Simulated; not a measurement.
## Charge trapping in a frame of liquid gamma-butyrolactone from 300 K (120 atoms)

Does an extra electron or hole in a frame of liquid gamma-butyrolactone from 300 K (120 atoms) stay spread out, or do the atoms trap it?

Calculated with an electronic-structure code; Kohn-Sham DFT, r2SCAN+D3(BJ), PAW (set soft_2), plane waves.

## Step 1: The structure

The cell holds 120 atoms: 20 O, 40 C and 60 H. Its edges and angles: a = 10.815 Å, b = 10.815 Å, c = 10.815 Å, α = 90.0°, β = 90.0°, γ = 90.0°. 10 gamma-butyrolactone placed at random, at 1.13 g/cm³; overlaps pushed apart, then 10 ps at 450 K with MMFF94 bonds, angles, torsions, charges and radii (Halgren, J. Comput. Chem. 17, 490 (1996)) in harmonic and 12-6 forms. Snapshot after 20 ps at 300 K and fixed volume.

Limits known from the start: The network of contacts between molecules at the start is that of the classical potential that made the cell, and needn't be the one that DFT or experiment would give. Only the Γ point is sampled, in a cell whose shortest periodic width is 11 Å. The liquid is relaxed first, so the results are those of a frozen frame at zero temperature.

## Step 2: Single point at the start

A single point comes first, to see the forces before anything moves.

Input file input.yaml:

```yaml
crystal:
  lattice:
    - [10.81536, 0.0, 0.0]
    - [0.0, 10.81536, 0.0]
    - [0.0, 0.0, 10.81536]
  atoms:
    - { symbol: O, position: [0.20671, 0.58363, 0.93945] }
    - { symbol: C, position: [0.12381, 0.55707, 0.86745] }
    - { symbol: C, position: [0.13206, 0.45204, 0.77223] }
    - { symbol: C, position: [0.99322, 0.42204, 0.75788] }
    - { symbol: C, position: [0.93912, 0.54978, 0.77942] }
    - { symbol: O, position: [0.01163, 0.61066, 0.87198] }
    - { symbol: H, position: [0.16933, 0.48022, 0.6816] }
    - { symbol: H, position: [0.17842, 0.37235, 0.80663] }
    - { symbol: H, position: [0.9691, 0.37738, 0.66855] }
    - { symbol: H, position: [0.96193, 0.35566, 0.82467] }
    - { symbol: H, position: [0.84288, 0.55993, 0.80941] }
    - { symbol: H, position: [0.93697, 0.59959, 0.69086] }
    - { symbol: O, position: [0.51152, 0.08479, 0.24827] }
    - { symbol: C, position: [0.59555, 0.02163, 0.2044] }
    - { symbol: C, position: [0.69148, 0.07685, 0.12402] }
    - { symbol: C, position: [0.78293, 0.97192, 0.12357] }
    - { symbol: C, position: [0.69454, 0.86113, 0.12716] }
    - { symbol: O, position: [0.59443, 0.89546, 0.20312] }
    - { symbol: H, position: [0.65663, 0.1032, 0.03075] }
    - { symbol: H, position: [0.72846, 0.16371, 0.16882] }
    - { symbol: H, position: [0.84766, 0.96211, 0.04803] }
    - { symbol: H, position: [0.8372, 0.97791, 0.20766] }
    - { symbol: H, position: [0.73947, 0.77712, 0.16352] }
    - { symbol: H, position: [0.65538, 0.84938, 0.03418] }
    - { symbol: O, position: [0.42155, 0.13903, 0.85893] }
    - { symbol: C, position: [0.37992, 0.04168, 0.89119] }
    - { symbol: C, position: [0.25347, 0.99213, 0.86559] }
    - { symbol: C, position: [0.24908, 0.89154, 0.95819] }
    - { symbol: C, position: [0.38084, 0.84983, 0.96697] }
    - { symbol: O, position: [0.4453, 0.95826, 0.96331] }
    - { symbol: H, position: [0.18311, 0.06199, 0.88501] }
    - { symbol: H, position: [0.25016, 0.95762, 0.77308] }
    - { symbol: H, position: [0.22382, 0.9482, 0.03695] }
    - { symbol: H, position: [0.18288, 0.81492, 0.93816] }
    - { symbol: H, position: [0.4034, 0.79374, 0.88299] }
    - { symbol: H, position: [0.41216, 0.7882, 0.04543] }
    - { symbol: O, position: [0.19303, 0.50783, 0.38722] }
    - { symbol: C, position: [0.17841, 0.61753, 0.36] }
    - { symbol: C, position: [0.06506, 0.69717, 0.3807] }
    - { symbol: C, position: [0.08669, 0.79645, 0.29199] }
    - { symbol: C, position: [0.22214, 0.81449, 0.30848] }
    - { symbol: O, position: [0.26963, 0.68906, 0.3229] }
    - { symbol: H, position: [0.97381, 0.64994, 0.37118] }
    - { symbol: H, position: [0.08061, 0.73245, 0.47565] }
    - { symbol: H, position: [0.05549, 0.76106, 0.20363] }
    - { symbol: H, position: [0.04197, 0.88436, 0.30581] }
    - { symbol: H, position: [0.2538, 0.8726, 0.38702] }
    - { symbol: H, position: [0.25108, 0.85184, 0.22205] }
    - { symbol: O, position: [0.19388, 0.06049, 0.58946] }
    - { symbol: C, position: [0.26977, 0.14295, 0.59211] }
    - { symbol: C, position: [0.40162, 0.12156, 0.56164] }
    - { symbol: C, position: [0.44642, 0.24859, 0.52795] }
    - { symbol: C, position: [0.36193, 0.33198, 0.60399] }
    - { symbol: O, position: [0.24115, 0.26784, 0.60579] }
    - { symbol: H, position: [0.45772, 0.08762, 0.64193] }
    - { symbol: H, position: [0.41603, 0.04871, 0.48898] }
    - { symbol: H, position: [0.54085, 0.26662, 0.54483] }
    - { symbol: H, position: [0.43952, 0.26498, 0.43209] }
    - { symbol: H, position: [0.35658, 0.42305, 0.55964] }
    - { symbol: H, position: [0.39844, 0.34589, 0.69826] }
    - { symbol: O, position: [0.88973, 0.91858, 0.49891] }
    - { symbol: C, position: [0.87946, 0.95777, 0.60298] }
    - { symbol: C, position: [0.97071, 0.93882, 0.69662] }
    - { symbol: C, position: [0.89259, 0.9212, 0.81009] }
    - { symbol: C, position: [0.79591, 0.015, 0.78127] }
    - { symbol: O, position: [0.77584, 0.01874, 0.65072] }
    - { symbol: H, position: [0.01825, 0.84977, 0.68314] }
    - { symbol: H, position: [0.03444, 0.01416, 0.70649] }
    - { symbol: H, position: [0.84285, 0.83273, 0.80565] }
    - { symbol: H, position: [0.94838, 0.93506, 0.89323] }
    - { symbol: H, position: [0.8144, 0.11224, 0.80617] }
    - { symbol: H, position: [0.70315, 0.98994, 0.81877] }
    - { symbol: O, position: [0.60085, 0.70899, 0.82994] }
    - { symbol: C, position: [0.62378, 0.68815, 0.72004] }
    - { symbol: C, position: [0.53996, 0.62263, 0.63628] }
    - { symbol: C, position: [0.62165, 0.58086, 0.54045] }
    - { symbol: C, position: [0.70897, 0.68696, 0.53139] }
    - { symbol: O, position: [0.73332, 0.71847, 0.65791] }
    [... 36 atom lines left out ...]
    - { symbol: H, position: [0.01991, 0.33381, 0.30407] }
    - { symbol: H, position: [0.99168, 0.39595, 0.45708] }
    - { symbol: H, position: [0.92742, 0.14294, 0.34176] }
    - { symbol: H, position: [0.96138, 0.17494, 0.49024] }
    - { symbol: H, position: [0.78024, 0.23884, 0.54803] }
    - { symbol: H, position: [0.72914, 0.14962, 0.41294] }
kpoints:
  mp_grid: { grid: [1, 1, 1] }
hamiltonian:
  xc: r2scan
  dispersion: d3bj
scf:
  occupations: { method: gaussian, width: 0.05 }
output:
  forces: true
```

On the command line:

```sh
$ dft run input.yaml --threads 4 --pin off --max-ram 8192MiB --backend cpu --events-out ev --progress --plain --runs-dir out
```

Numbers of over 12 decimals in the logs are rounded to 6 here.

Output:

```text
Warning: the engine holds no damping parameters fitted to this dispersion correction and functional, so the run takes those fitted to r2scan beside the three-body term, which d3bj leaves out (hamiltonian.dispersion, under Limitations)
Engine: dft, x86_64-unknown-linux-gnu
Pseudopotentials: kind: paw
Pseudopotential: O, paw, valence charge 6, recommended cutoff 500 eV (meta_gga), O.paw
Pseudopotential: C, paw, valence charge 4, recommended cutoff 500 eV (meta_gga), C.paw
Pseudopotential: H, paw, valence charge 1, recommended cutoff 500 eV (meta_gga), H.paw
[... 6 lines on functional and potentials left out ...]
Crystal: 120 atoms, lattice volume = 1265.094 Å³
Basis set: ecut = 500 eV, 31967 PW (Γ), exchange–correlation on 320×320×320 points (64 copies of the dense FFT grid, shifted against one another)
Bands: 290, of which v1, the nominal top of the filled ones, is band 170 counted from 1 (169 counted from 0)
Symmetry: 1 space group operations
Space group: P1 (ITA 1), of the structure as read, at distance tolerance 1.1e-4 Å
k-points: 1
[... 9 lines on functional and potentials left out ...]
Initial density: superposition of atomic densities (neutral atoms: chi_scale 0, normalization atom), corrected by the library's trained network
Initial wavefunctions: pseudopotential atomic-orbital guess
Functional: x = r2scan, c = r2scan; τ floored in thin density (d = 2e-4 eV/Å³)
SCF iter   1: F=—  HF=-22390.180335 eV  |F-HF|=—  |Δ(HF+E_count)|=         —  Δρ=1.05e-2  dr2=1.43e0  dr2_τ=1.10e1  ethr=1.77e-3  ⟨swp⟩=6.0  Hψ=1340  notcnv=0  defer=28
preconditioner: auto → Resta (q_TF=auto, 2.192 Å⁻¹)  ε∞=2.3  [insulator: Δε(μ)=5.200 eV  Ē_g=16.370 eV  σ=0.050 eV  W_gap=1.00  n_scr=250 (ndim 8)  ℏωp=18.7 eV  f_vac=0.248  D(μ)=0.00/eV (n_scr^D=0)  ε∞_Penn≈2.3]
SCF iter   2: F=—  HF=-22389.156128 eV  |F-HF|=—  |Δ(HF+E_count)|=    1.02e0  Δρ=5.47e-3  dr2=1.98e-1  dr2_τ=6.20e-2  ethr=4.21e-4  ⟨swp⟩=2.0  Hψ=502  notcnv=0  defer=112
SCF iter   3: F=—  HF=-22389.135746 eV  |F-HF|=—  |Δ(HF+E_count)|=   2.04e-2  Δρ=2.40e-3  dr2=5.24e-2  dr2_τ=4.69e-3  ethr=5.81e-5  ⟨swp⟩=2.0  Hψ=347  notcnv=0  defer=19
automatic band count: iteration 3 solves 197 bands in place of 290: the levels show a gap, and the empty bands left out lie too high to hold charge; the band table lists the bands solved (type scf.n_extra_bands for more)
SCF iter   4: F=—  HF=-22389.136086 eV  |F-HF|=—  |Δ(HF+E_count)|=   3.40e-4  Δρ=7.88e-4  dr2=7.68e-3  dr2_τ=1.01e-3  ethr=1.54e-5  ⟨swp⟩=3.0  Hψ=346  notcnv=0  defer=19
SCF iter   5: F=—  HF=-22389.137842 eV  |F-HF|=—  |Δ(HF+E_count)|=   1.76e-3  Δρ=2.63e-4  dr2=1.08e-3  dr2_τ=9.44e-5  ethr=2.26e-6  ⟨swp⟩=3.0  Hψ=402  notcnv=0  defer=18
SCF iter   6: F=—  HF=-22389.138843 eV  |F-HF|=—  |Δ(HF+E_count)|=   1.00e-3  Δρ=1.10e-4  dr2=1.91e-4  dr2_τ=1.79e-5  ethr=3.18e-7  ⟨swp⟩=2.0  Hψ=343  notcnv=0  defer=18
SCF iter   7: F=—  HF=-22389.139166 eV  |F-HF|=—  |Δ(HF+E_count)|=   3.23e-4  Δρ=6.04e-5  dr2=4.43e-5  dr2_τ=5.18e-6  ethr=5.62e-8  ⟨swp⟩=3.0  Hψ=344  notcnv=0  defer=18
SCF iter   8: F=—  HF=-22389.139225 eV  |F-HF|=—  |Δ(HF+E_count)|=   5.93e-5  Δρ=2.25e-5  dr2=6.49e-6  dr2_τ=6.93e-7  ethr=1.30e-8  ⟨swp⟩=3.0  Hψ=349  notcnv=0  defer=18
SCF iter   9: F=—  HF=-22389.139237 eV  |F-HF|=—  |Δ(HF+E_count)|=   1.15e-5  Δρ=6.98e-6  dr2=8.06e-7  dr2_τ=8.05e-8  ethr=1.91e-9  ⟨swp⟩=2.0  Hψ=351  notcnv=0  defer=18
SCF iter  10: F=—  HF=-22389.139239 eV  |F-HF|=—  |Δ(HF+E_count)|=   2.05e-6  Δρ=3.08e-6  dr2=1.41e-7  dr2_τ=1.44e-8  ethr=2.37e-10  ⟨swp⟩=2.0  Hψ=348  notcnv=0  defer=18
SCF iter  11: F=-22389.139239 eV  HF=-22389.139239 eV  |F-HF|=3.68e-8  |Δ(HF+E_count)|=   3.16e-7  Δρ=1.54e-6  dr2=3.08e-8  dr2_τ=3.78e-9  ethr=2.94e-11  ⟨swp⟩=4.0  Hψ=693  notcnv=0
SCF 1 converged in 11 iterations: F = -22389.139239 eV  dr2 = 3.08e-8
  greatest PAW one-centre occupation: 0.885 electrons in one spin orbital (limit 2), on the O atom at site 24 (counted from 0), in its partial waves of l = 0
SCF converged after 11 iterations
Free energy (F): -22389.139239 eV
Harris-Foulkes:  -22389.139239 eV  (|F-HF|=3.68e-8)
Internal energy: -22389.139239 eV  (E = F + TS)
E sigma→0 (E₀):  -22389.139239 eV
Fermi energy:    1.195975 eV
--- Per-component energies (eV) ---
  E_band       = -2996.058029
  E_kinetic    = 8005.977408
  E_local      = -26602.967045  (includes V_loc(G=0)·N_el)
  E_nonlocal   = 2128.236900
  E_hartree    = 9844.861372
  E_xc         = -3887.179124
  E_vxc        = -5499.046165  (∫ρ·V_xc dr)
  E_paw        = -7271.977911  (= ΣΔE_a)
  E_vpaw       = -1058.395521  (= ΣTr[D̂ρ^β])
  E_aug_tail   = -0.008632  (compensation charges beyond the density's cutoff)
  E_vtau       = 340.424851  (kinetic-family band-sum trace: ∫τ·v_τ [+ j·A + Jᵃ·Aᵃ] dr)
  E_ewald      = -4601.536209
  E_disp       = -2.916230  (pairwise vdW)
  E_core_change = -1.629768  (= ΣΔE_core)
  E_smearing   = -0.000000  (= −TS)
  E_closure    = 0.000000  (closes the sum)
  Σ components = -22389.139239   (vs F -22389.139239, Δ=0.00e0)
--- Forces (eV/Å), atoms counted from 1 ---
  atom   1  O     -1.00810238     0.18145264    -0.70054868
  atom   2  C      2.38749076    -0.53686494     1.07880348
  atom   3  C     -1.88385443     0.61794293    -0.22519966
  atom   4  C     -0.00821041    -0.10883288    -0.65444137
  atom   5  C     -2.06128476     0.14384706    -1.07100529
  atom   6  O      0.68526822    -0.45232383    -0.67193866
  atom   7  H      0.07998242     0.12443121     0.56290767
  atom   8  H      0.85097120    -0.23593868     0.32497412
  atom   9  H      0.13154921     0.74812911     0.35126828
  atom  10  H     -0.02269594    -0.19136942     0.76812822
  atom  11  H      0.23599187    -0.62488646     0.16016139
  atom  12  H      0.60795604     0.38761176     0.21734524
  atom  13  O      1.09706567    -1.52931749     0.30465755
  atom  14  C     -3.72158874     1.67616465    -0.22112980
[...]
atom 119  H     -0.86878228     0.33741364    -0.87602643
  atom 120  H     -0.41121543     0.49080429     0.43768437
  max |Σ_I F_I| component: 3.73e-5 eV/Å
```

Wall time 20 s (4 threads of Intel Xeon Platinum 8559C (Emerald Rapids), shared host); peak memory 3.1 GiB.

Notices of the run: dispersion damping borrowed.

The r.m.s. force at the start is 1.0 eV/Å.

## Step 3: Relaxation

The atoms are relaxed in the fixed cell, aiming at the force tolerance of the input.

Input file input.yaml:

```yaml
crystal:
  lattice:
    - [10.81536, 0.0, 0.0]
    - [0.0, 10.81536, 0.0]
    - [0.0, 0.0, 10.81536]
  atoms:
    [... the 120 atom lines of step 2 ...]
kpoints:
  mp_grid: { grid: [1, 1, 1] }
hamiltonian:
  xc: r2scan
  dispersion: d3bj
scf:
  occupations: { method: gaussian, width: 0.05 }
output:
  forces: true
relax:
  f_tol: 0.06
  max_steps: 150
```

Output:

```text
[...]
Crystal: 120 atoms, lattice volume = 1265.094 Å³
Basis set: ecut = 500 eV, 31967 PW (Γ), exchange–correlation on 320×320×320 points (64 copies of the dense FFT grid, shifted against one another)
Bands: 290, of which v1, the nominal top of the filled ones, is band 170 counted from 1 (169 counted from 0)
Symmetry: 1 space group operations
[...]
k-points: 1
[...]
SCF iter   1: F=—  HF=-22390.180337 eV  |F-HF|=—  |Δ(HF+E_count)|=         —  Δρ=1.05e-2  dr2=1.43e0  dr2_τ=1.10e1  ethr=1.77e-3  ⟨swp⟩=6.0  Hψ=1340  notcnv=0  defer=28
[...]
SCF iter   8: F=-22389.139236 eV  HF=-22389.139225 eV  |F-HF|=1.12e-5  |Δ(HF+E_count)|=   2.67e-5  Δρ=2.20e-5  dr2=6.27e-6  dr2_τ=6.50e-7  ethr=1.40e-8  ⟨swp⟩=4.0  Hψ=640  notcnv=0
SCF 1 converged in 8 iterations: F = -22389.139236 eV  dr2 = 6.27e-6
[...]
relax step   1: F+E_penalty+E_count = -22389.13923598 eV  Δ(F+E_penalty+E_count) = +0.000e0 eV  max|allowed force component| = 3.855e0 eV/Å  Δτ_max = 0.0000 Å  (8 SCF iters, dr2 threshold 9.00e-5 eV, accepted)
[... from here on, the SCF cycles and remarks between the steps are left out ...]
relax step   2: F+E_penalty+E_count = -22393.59730286 eV  Δ(F+E_penalty+E_count) = -4.458e0 eV  max|allowed force component| = 2.001e0 eV/Å  Δτ_max = 0.1907 Å  (8 SCF iters, dr2 threshold 1.00e-4 eV, accepted)
relax step   3: F+E_penalty+E_count = -22394.60429363 eV  Δ(F+E_penalty+E_count) = -1.007e0 eV  max|allowed force component| = 1.318e0 eV/Å  Δτ_max = 0.1930 Å  (7 SCF iters, dr2 threshold 1.00e-4 eV, accepted)
relax step   4: F+E_penalty+E_count = -22394.87418458 eV  Δ(F+E_penalty+E_count) = -2.699e-1 eV  max|allowed force component| = 4.135e-1 eV/Å  Δτ_max = 0.1731 Å  (7 SCF iters, dr2 threshold 1.00e-4 eV, accepted)
relax step   5: F+E_penalty+E_count = -22394.97891205 eV  Δ(F+E_penalty+E_count) = -1.047e-1 eV  max|allowed force component| = 2.977e-1 eV/Å  Δτ_max = 0.1731 Å  (7 SCF iters, dr2 threshold 1.68e-5 eV, accepted)
relax step   6: F+E_penalty+E_count = -22395.04208095 eV  Δ(F+E_penalty+E_count) = -6.317e-2 eV  max|allowed force component| = 1.694e-1 eV/Å  Δτ_max = 0.1950 Å  (8 SCF iters, dr2 threshold 8.73e-6 eV, accepted)
relax step   7: F+E_penalty+E_count = -22395.08364544 eV  Δ(F+E_penalty+E_count) = -4.156e-2 eV  max|allowed force component| = 1.446e-1 eV/Å  Δτ_max = 0.1922 Å  (8 SCF iters, dr2 threshold 9.30e-6 eV, accepted)
relax step   8: F+E_penalty+E_count = -22395.11481116 eV  Δ(F+E_penalty+E_count) = -3.117e-2 eV  max|allowed force component| = 1.511e-1 eV/Å  Δτ_max = 0.1953 Å  (8 SCF iters, dr2 threshold 6.77e-6 eV, accepted)
relax step   9: F+E_penalty+E_count = -22395.13629106 eV  Δ(F+E_penalty+E_count) = -2.148e-2 eV  max|allowed force component| = 1.560e-1 eV/Å  Δτ_max = 0.1593 Å  (7 SCF iters, dr2 threshold 1.66e-5 eV, accepted)
relax step  10: F+E_penalty+E_count = -22395.15664716 eV  Δ(F+E_penalty+E_count) = -2.036e-2 eV  max|allowed force component| = 1.836e-1 eV/Å  Δτ_max = 0.1635 Å  (7 SCF iters, dr2 threshold 2.43e-5 eV, accepted)
relax step  11: F+E_penalty+E_count = -22395.17176862 eV  Δ(F+E_penalty+E_count) = -1.512e-2 eV  max|allowed force component| = 1.943e-1 eV/Å  Δτ_max = 0.1749 Å  (7 SCF iters, dr2 threshold 3.37e-5 eV, accepted)
relax step  12: F+E_penalty+E_count = -22395.18176183 eV  Δ(F+E_penalty+E_count) = -9.993e-3 eV  max|allowed force component| = 1.567e-1 eV/Å  Δτ_max = 0.0794 Å  (6 SCF iters, dr2 threshold 3.78e-5 eV, accepted)
relax step  13: F+E_penalty+E_count = -22395.18913214 eV  Δ(F+E_penalty+E_count) = -7.370e-3 eV  max|allowed force component| = 5.924e-2 eV/Å  Δτ_max = 0.0538 Å  (7 SCF iters, dr2 threshold 1.60e-5 eV, accepted)
relax step  14: F+E_penalty+E_count = -22395.18913253 eV  Δ(F+E_penalty+E_count) = -3.943e-7 eV  max|allowed force component| = 5.929e-2 eV/Å  Δτ_max = 0.0000 Å  (4 SCF iters, accepted)
relax step  15: F+E_penalty+E_count = -22395.19412544 eV  Δ(F+E_penalty+E_count) = -4.993e-3 eV  max|allowed force component| = 5.719e-2 eV/Å  Δτ_max = 0.0816 Å  (9 SCF iters, accepted)
relax step  16: F+E_penalty+E_count = -22395.19894576 eV  Δ(F+E_penalty+E_count) = -4.820e-3 eV  max|allowed force component| = 8.856e-2 eV/Å  Δτ_max = 0.1343 Å  (10 SCF iters, accepted)
relax step  17: F+E_penalty+E_count = -22395.20250154 eV  Δ(F+E_penalty+E_count) = -3.556e-3 eV  max|allowed force component| = 8.207e-2 eV/Å  Δτ_max = 0.0687 Å  (7 SCF iters, dr2 threshold 7.30e-6 eV, accepted)
relax step  18: F+E_penalty+E_count = -22395.20910226 eV  Δ(F+E_penalty+E_count) = -6.601e-3 eV  max|allowed force component| = 1.262e-1 eV/Å  Δτ_max = 0.1949 Å  (8 SCF iters, dr2 threshold 5.78e-6 eV, accepted)
relax step  19: F+E_penalty+E_count = -22395.21248677 eV  Δ(F+E_penalty+E_count) = -3.385e-3 eV  max|allowed force component| = 1.279e-1 eV/Å  Δτ_max = 0.1137 Å  (7 SCF iters, dr2 threshold 1.37e-5 eV, accepted)
relax step  20: F+E_penalty+E_count = -22395.21634236 eV  Δ(F+E_penalty+E_count) = -3.856e-3 eV  max|allowed force component| = 1.195e-1 eV/Å  Δτ_max = 0.1195 Å  (7 SCF iters, dr2 threshold 1.63e-5 eV, accepted)
relax step  21: F+E_penalty+E_count = -22395.21889866 eV  Δ(F+E_penalty+E_count) = -2.556e-3 eV  max|allowed force component| = 8.957e-2 eV/Å  Δτ_max = 0.0479 Å  (7 SCF iters, dr2 threshold 1.25e-5 eV, accepted)
relax step  22: F+E_penalty+E_count = -22395.22099647 eV  Δ(F+E_penalty+E_count) = -2.098e-3 eV  max|allowed force component| = 4.112e-2 eV/Å  Δτ_max = 0.0370 Å  (7 SCF iters, dr2 threshold 4.50e-6 eV, accepted)
relax step  23: F+E_penalty+E_count = -22395.22099667 eV  Δ(F+E_penalty+E_count) = -2.034e-7 eV  max|allowed force component| = 4.098e-2 eV/Å  Δτ_max = 0.0000 Å  (4 SCF iters, accepted)
[...]
SCF iter   2: F=-22395.220997 eV  HF=-22395.220997 eV  |F-HF|=3.46e-9  |Δ(HF+E_count)|=   5.22e-9  Δρ=2.62e-7  dr2=1.38e-9  dr2_τ=6.90e-11  ethr=1.14e-12  ⟨swp⟩=3.0  Hψ=546  notcnv=0
SCF 24 converged in 2 iterations: F = -22395.220997 eV  dr2 = 1.38e-9
SCF converged after 2 iterations
Free energy (F): -22395.220997 eV
[...]
Internal energy: -22395.220997 eV  (E = F + TS)
E sigma→0 (E₀):  -22395.220997 eV
Fermi energy:    1.274552 eV
[...]
Σ components = -22395.220997   (vs F -22395.220997, Δ=0.00e0)
--- Forces (eV/Å), atoms counted from 1 ---
  atom   1  O      0.00560602     0.00547068     0.00497557
  atom   2  C      0.00062141     0.01948849     0.01426618
  atom   3  C     -0.00779373    -0.02452918    -0.00067372
  atom   4  C      0.00789852     0.00523013     0.00530185
[...]
atom 120  H      0.00067302     0.00351494     0.00392562
  max |Σ_I F_I| component: 5.76e-5 eV/Å
--- Relaxed structure (23 steps of the walk, 23 accepted, 0 SCFs on fresh bases) ---
  F+E_penalty+E_count = -22395.22099667 eV   max|allowed force component| = 4.098e-2 eV/Å
  atoms:
    - { symbol: O, position: [0.262429, 0.610659, 0.879260] }
    - { symbol: C, position: [0.171725, 0.565504, 0.832441] }
    - { symbol: C, position: [0.158037, 0.443395, 0.767267] }
    - { symbol: C, position: [1.019162, 0.420342, 0.770787] }
[...]
- { symbol: H, position: [0.740825, 0.137540, 0.432004] }
```

Elapsed: 5.2 min, on 4 threads; peak memory 3 GiB; 20 min of CPU time.

The relaxation converged after 23 steps, 6.08 eV below its start, with a largest force component of 0.041 eV/Å.

[end of part 1 of 4]

[Logs are printed without paths, hosts, clocks, repeated set-up lines and the standing remarks that a program may print on its own settings, such as how far it seeks lower states.]

[Hosts, paths, dates, database ids (printed as entryN), source tags and the programs' standing remarks are cut or masked in the printed files.]

[The MMFF94 radii named for the starting cell were scaled by 0.96; in molecules described by MMFF94, hydrogen bound to N, O or S took a small fixed 12-6 site in their place.]
